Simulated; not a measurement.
**A single-molecule junction: 1,4-phenylene with thiolate ends, between Au (111) faces with adatoms**

Aim: how well does this molecule conduct, and through which levels?

The experiment to be reproduced. STM junctions of 1,4-benzenedithiol between gold under a temperature difference gave a thermopower of +8.7 μV/K at room temperature (Reddy et al., Science (2007), as cited in arXiv:1509.02817). A mean conductance of 0.011 G0 was reported over several thousand break junctions of 1,4-benzenedithiol on gold, and other work gave 0.011 to 0.015 G0 (as cited in arXiv:0907.4674).

Calculated with an electronic-structure code; DFT PBE, plane waves, PAW; relaxation of a junction, electrodes held but for their tips, in the first sound run; inputs show where later runs differ.

## Step 1: Starting point

The cell holds 86 atoms: 74 Au, 2 S, 6 C and 4 H. Its edges and angles: a = 8.825 Å, b = 8.825 Å, c = 29.611 Å, α = 90.0°, β = 90.0°, γ = 60.0°. Electrodes: Au (111) 3x3 face with an adatom; the apex atoms were set 8.332 Å apart; the free molecule is Sc1ccc(S)cc1. Regions: lower lead, 37 atoms (37 Au); bridge, 12 atoms (2 S, 6 C and 4 H); upper lead, 37 atoms (37 Au). The structure is stacked along c, and the current runs across the ab planes.

## Step 2: Relaxing the junction

The bridge and the electrodes' tips relax, while 72 atoms stay at the lead's spacing, so that the ends still repeat as a lead.

input.yaml

```yaml
crystal:
  lattice:
    - [8.8246926292, 0.0, 0.0]
    - [4.4123463146, 7.6424079975, 0.0]
    - [0.0, 0.0, 29.6112781909]
  atoms:
    - { symbol: Au, position: [0.722222222, 0.722222222, 0.0] }
    - { symbol: Au, position: [0.722222222, 0.055555556, 0.0] }
    - { symbol: Au, position: [0.722222222, 0.388888889, 0.0] }
    - { symbol: Au, position: [0.055555556, 0.722222222, 0.0] }
    - { symbol: Au, position: [0.055555556, 0.055555556, 0.0] }
    - { symbol: Au, position: [0.055555556, 0.388888889, 0.0] }
    - { symbol: Au, position: [0.388888889, 0.722222222, 0.0] }
    - { symbol: Au, position: [0.388888889, 0.055555556, 0.0] }
    - { symbol: Au, position: [0.388888889, 0.388888889, 0.0] }
    - { symbol: Au, position: [0.833333333, 0.833333333, 0.081110214] }
    - { symbol: Au, position: [0.833333333, 0.166666667, 0.081110214] }
    - { symbol: Au, position: [0.833333333, 0.5, 0.081110214] }
    - { symbol: Au, position: [0.166666667, 0.833333333, 0.081110214] }
    - { symbol: Au, position: [0.166666667, 0.166666667, 0.081110214] }
    - { symbol: Au, position: [0.166666667, 0.5, 0.081110214] }
    - { symbol: Au, position: [0.5, 0.833333333, 0.081110214] }
    - { symbol: Au, position: [0.5, 0.166666667, 0.081110214] }
    - { symbol: Au, position: [0.5, 0.5, 0.081110214] }
    - { symbol: Au, position: [0.944444444, 0.944444444, 0.162220429] }
    - { symbol: Au, position: [0.944444444, 0.277777778, 0.162220429] }
    - { symbol: Au, position: [0.944444444, 0.611111111, 0.162220429] }
    - { symbol: Au, position: [0.277777778, 0.944444444, 0.162220429] }
    - { symbol: Au, position: [0.277777778, 0.277777778, 0.162220429] }
    - { symbol: Au, position: [0.277777778, 0.611111111, 0.162220429] }
    - { symbol: Au, position: [0.611111111, 0.944444444, 0.162220429] }
    - { symbol: Au, position: [0.611111111, 0.277777778, 0.162220429] }
    - { symbol: Au, position: [0.611111111, 0.611111111, 0.162220429] }
    - { symbol: Au, position: [0.055555556, 0.055555556, 0.243330643] }
    - { symbol: Au, position: [0.055555556, 0.388888889, 0.243330643] }
    - { symbol: Au, position: [0.055555556, 0.722222222, 0.243330643] }
    - { symbol: Au, position: [0.388888889, 0.055555556, 0.243330643] }
    - { symbol: Au, position: [0.388888889, 0.388888889, 0.243330643] }
    - { symbol: Au, position: [0.388888889, 0.722222222, 0.243330643] }
    - { symbol: Au, position: [0.722222222, 0.055555556, 0.243330643] }
    - { symbol: Au, position: [0.722222222, 0.388888889, 0.243330643] }
    - { symbol: Au, position: [0.722222222, 0.722222222, 0.243330643] }
    - { symbol: Au, position: [0.5, 0.5, 0.318763142] }
    - { symbol: S, position: [0.380132975, 0.389228197, 0.369980961] }
    - { symbol: C, position: [0.44754037, 0.451761059, 0.419797638] }
    - { symbol: C, position: [0.608873903, 0.445239442, 0.421635589] }
    - { symbol: C, position: [0.660821576, 0.493851898, 0.461099892] }
    - { symbol: C, position: [0.55245733, 0.548241111, 0.499092145] }
    - { symbol: C, position: [0.391123817, 0.554762667, 0.497254201] }
    - { symbol: C, position: [0.339176196, 0.506150132, 0.457789904] }
    - { symbol: S, position: [0.619864737, 0.6107741, 0.548908809] }
    - { symbol: H, position: [0.696055352, 0.402073405, 0.392624872] }
    - { symbol: H, position: [0.786712601, 0.488358851, 0.461885648] }
    - { symbol: H, position: [0.303942232, 0.597928788, 0.52626493] }
    - { symbol: H, position: [0.213285322, 0.511642849, 0.457004184] }
    - { symbol: Au, position: [0.5, 0.5, 0.600126643] }
    - { symbol: Au, position: [0.277777778, 0.277777778, 0.675559143] }
    - { symbol: Au, position: [0.277777778, 0.611111111, 0.675559143] }
    - { symbol: Au, position: [0.277777778, 0.944444444, 0.675559143] }
    - { symbol: Au, position: [0.611111111, 0.277777778, 0.675559143] }
    - { symbol: Au, position: [0.611111111, 0.611111111, 0.675559143] }
    - { symbol: Au, position: [0.611111111, 0.944444444, 0.675559143] }
    - { symbol: Au, position: [0.944444444, 0.277777778, 0.675559143] }
    - { symbol: Au, position: [0.944444444, 0.611111111, 0.675559143] }
    - { symbol: Au, position: [0.944444444, 0.944444444, 0.675559143] }
    - { symbol: Au, position: [0.388888889, 0.388888889, 0.756669357] }
    - { symbol: Au, position: [0.388888889, 0.722222222, 0.756669357] }
    - { symbol: Au, position: [0.388888889, 0.055555556, 0.756669357] }
    - { symbol: Au, position: [0.722222222, 0.388888889, 0.756669357] }
    - { symbol: Au, position: [0.722222222, 0.722222222, 0.756669357] }
    - { symbol: Au, position: [0.722222222, 0.055555556, 0.756669357] }
    - { symbol: Au, position: [0.055555556, 0.388888889, 0.756669357] }
    - { symbol: Au, position: [0.055555556, 0.722222222, 0.756669357] }
    - { symbol: Au, position: [0.055555556, 0.055555556, 0.756669357] }
    - { symbol: Au, position: [0.5, 0.5, 0.837779571] }
    - { symbol: Au, position: [0.5, 0.833333333, 0.837779571] }
    - { symbol: Au, position: [0.5, 0.166666667, 0.837779571] }
    - { symbol: Au, position: [0.833333333, 0.5, 0.837779571] }
    - { symbol: Au, position: [0.833333333, 0.833333333, 0.837779571] }
    - { symbol: Au, position: [0.833333333, 0.166666667, 0.837779571] }
    - { symbol: Au, position: [0.166666667, 0.5, 0.837779571] }
    - { symbol: Au, position: [0.166666667, 0.833333333, 0.837779571] }
    - { symbol: Au, position: [0.166666667, 0.166666667, 0.837779571] }
    - { symbol: Au, position: [0.611111111, 0.611111111, 0.918889786] }
    - { symbol: Au, position: [0.611111111, 0.944444444, 0.918889786] }
    - { symbol: Au, position: [0.611111111, 0.277777778, 0.918889786] }
    - { symbol: Au, position: [0.944444444, 0.611111111, 0.918889786] }
    - { symbol: Au, position: [0.944444444, 0.944444444, 0.918889786] }
    - { symbol: Au, position: [0.944444444, 0.277777778, 0.918889786] }
    - { symbol: Au, position: [0.277777778, 0.611111111, 0.918889786] }
    - { symbol: Au, position: [0.277777778, 0.944444444, 0.918889786] }
    - { symbol: Au, position: [0.277777778, 0.277777778, 0.918889786] }
kpoints:
  mp_grid: { grid: [2, 2, 1] }
scf:
  occupations: { method: fermi_dirac, width: 0.1 }
hamiltonian:
  xc: pbe
relax:
  constraints:
    - { sites: [0, 1, 2, 3, 4, 5, 6, 7, 8, 9, 10, 11, 12, 13, 14, 15, 16, 17, 18, 19, 20, 21, 22, 23, 24, 25, 26, 27, 28, 29, 30, 31, 32, 33, 34, 35, 50, 51, 52, 53, 54, 55, 56, 57, 58, 59, 60, 61, 62, 63, 64, 65, 66, 67, 68, 69, 70, 71, 72, 73, 74, 75, 76, 77, 78, 79, 80, 81, 82, 83, 84, 85] }
  f_tol: 0.05
  max_steps: 35
```

On the command line:

```
dft run input.yaml --threads 16 --pin off --max-ram 61440MiB --backend cuda --events-out ev --progress --plain --runs-dir out
```

Numbers of over 12 decimals in the logs are rounded to 6 here.

What it wrote:

```text
Warning: the atoms were moved onto the symmetric positions of the space group found under crystal.symmetry.tolerance 1.0e-5 (fractional; no operation is sought that the atoms, as they stand in a round, miss by more than twice it, and no atom is moved by as much as it), and the run uses the moved positions. Before a round's move an operation carried an atom to 1.77e-5 Å from where it should land, the largest such dist [...]
[...]
SCF 1 converged in 8 iterations: F = -976414.215691 eV  dr2 = 3.80e-6
[...]
SCF 2 converged in 6 iterations: F = -976414.332000 eV  dr2 = 4.37e-6
[...]
SCF 3 converged in 5 iterations: F = -976414.417946 eV  dr2 = 1.07e-5
[...]
SCF 4 converged in 5 iterations: F = -976414.432638 eV  dr2 = 1.55e-6
[...]
SCF 5 converged in 5 iterations: F = -976414.434431 eV  dr2 = 4.24e-7
[...]
SCF 6 converged in 2 iterations: F = -976414.434432 eV  dr2 = 7.03e-8
[...]
SCF converged after 2 iterations
[...]
- { symbol: Au, position: [0.055556, 0.055556, 0.243331] }
    - { symbol: Au, position: [0.055556, 0.388889, 0.243331] }
    - { symbol: Au, position: [0.055556, 0.722222, 0.243331] }
    - { symbol: Au, position: [0.388889, 0.055556, 0.243331] }
    - { symbol: Au, position: [0.388889, 0.388889, 0.243331] }
    - { symbol: Au, position: [0.388889, 0.722222, 0.243331] }
    - { symbol: Au, position: [0.722222222, 0.055556, 0.243331] }
    - { symbol: Au, position: [0.722222, 0.388889, 0.243331] }
    - { symbol: Au, position: [0.722222, 0.722222, 0.243331] }
    - { symbol: Au, position: [0.493658, 0.496207, 0.315306] }
    - { symbol: S, position: [0.381706, 0.396411, 0.370558] }
    - { symbol: C, position: [0.449732, 0.451818, 0.419510] }
    - { symbol: C, position: [0.612995, 0.445042, 0.422335] }
    - { symbol: C, position: [0.662025, 0.493865, 0.461440] }
    - { symbol: C, position: [0.550268, 0.548182, 0.499380] }
    - { symbol: C, position: [0.387005, 0.554958, 0.496554] }
    - { symbol: C, position: [0.337975, 0.506135, 0.457449] }
    - { symbol: S, position: [0.618294, 0.603589, 0.548332] }
    - { symbol: H, position: [0.700956, 0.398818, 0.393329] }
    - { symbol: H, position: [0.788689, 0.486772, 0.463642] }
    - { symbol: H, position: [0.299044, 0.601182, 0.525561] }
    - { symbol: H, position: [0.211311, 0.513228, 0.455248] }
    - { symbol: Au, position: [0.506342, 0.503793, 0.603584] }
    - { symbol: Au, position: [0.277778, 0.277778, 0.675559] }
    - { symbol: Au, position: [0.277777778, 0.611111, 0.675559] }
    - { symbol: Au, position: [0.277778, 0.944444, 0.675559] }
    - { symbol: Au, position: [0.611111, 0.277778, 0.675559] }
    - { symbol: Au, position: [0.611111111, 0.611111, 0.675559] }
    - { symbol: Au, position: [0.611111, 0.944444, 0.675559] }
    - { symbol: Au, position: [0.944444444, 0.277778, 0.675559] }
    - { symbol: Au, position: [0.944444, 0.611111, 0.675559] }
    - { symbol: Au, position: [0.944444, 0.944444, 0.675559] }
    - { symbol: Au, position: [0.388889, 0.388889, 0.756669] }
    - { symbol: Au, position: [0.388889, 0.722222, 0.756669] }
    - { symbol: Au, position: [0.388889, 0.055556, 0.756669] }
    - { symbol: Au, position: [0.722222, 0.388889, 0.756669] }
    - { symbol: Au, position: [0.722222, 0.722222, 0.756669] }
    - { symbol: Au, position: [0.722222222, 0.055556, 0.756669] }
    - { symbol: Au, position: [0.055556, 0.388889, 0.756669] }
    - { symbol: Au, position: [0.055556, 0.722222, 0.756669] }
    - { symbol: Au, position: [0.055556, 0.055556, 0.756669] }
    - { symbol: Au, position: [0.500000, 0.5, 0.837780] }
    - { symbol: Au, position: [0.5, 0.833333, 0.837780] }
    - { symbol: Au, position: [0.5, 0.166667, 0.837780] }
    - { symbol: Au, position: [0.833333, 0.5, 0.837780] }
    - { symbol: Au, position: [0.833333, 0.833333, 0.837780] }
    - { symbol: Au, position: [0.833333333, 0.166667, 0.837780] }
    - { symbol: Au, position: [0.166667, 0.5, 0.837780] }
    - { symbol: Au, position: [0.166667, 0.833333, 0.837780] }
    - { symbol: Au, position: [0.166667, 0.166667, 0.837780] }
    - { symbol: Au, position: [0.611111111, 0.611111, 0.918890] }
    - { symbol: Au, position: [0.611111, 0.944444, 0.918890] }
    - { symbol: Au, position: [0.611111, 0.277778, 0.918890] }
    - { symbol: Au, position: [0.944444, 0.611111, 0.918890] }
    - { symbol: Au, position: [0.944444, 0.944444, 0.918890] }
    - { symbol: Au, position: [0.944444444, 0.277778, 0.918890] }
    - { symbol: Au, position: [0.277777778, 0.611111, 0.918890] }
    - { symbol: Au, position: [0.277778, 0.944444, 0.918890] }
    - { symbol: Au, position: [0.277778, 0.277778, 0.918890] }
```

Run time: 9.4 s. Hardware: 1 × NVIDIA GB200 with 16 threads of Arm Neoverse V2, shared host; peak memory 1.9 GiB.

Relaxation path:

```tsv
step	energy less that of the first step (eV)	largest force component (eV/Å)
1	0.0000	0.8586
2	-0.1163	0.9340
3	-0.2023	0.5056
4	-0.2169	0.1902
5	-0.2187	0.0374
6	-0.2187	0.0376
```

The atoms that moved most (Å):

```tsv
atom	dx	dy	dz	length
Au50	0.073	0.029	0.102	0.129
Au37	-0.073	-0.029	-0.102	0.129
S45	-0.046	-0.055	-0.017	0.073
S38	0.046	0.055	0.017	0.073
H47	0.010	-0.012	0.052	0.054
H49	-0.010	0.012	-0.052	0.054
H46	0.029	-0.025	0.021	0.043
H48	-0.029	0.025	-0.021	0.043
```

This step gave:

* energy at zero smearing: -976413.8025 eV

The largest force component on a free atom ends at 0.038 eV/Å, under the limit of 0.05. The apex atoms end 8.54 Å apart, and their nearest bridge atoms lie at 2.30 Å (Au–S) and 2.30 Å (Au–S).

(Continued in part 2 of 3.)

[Logs are printed without paths, hosts, clocks, repeated set-up lines and the standing remarks that a program may print on its own settings, such as how far it seeks lower states.]

[Hosts, paths, dates, database ids (printed as entryN), source tags and the programs' standing remarks are cut or masked in the printed files.]
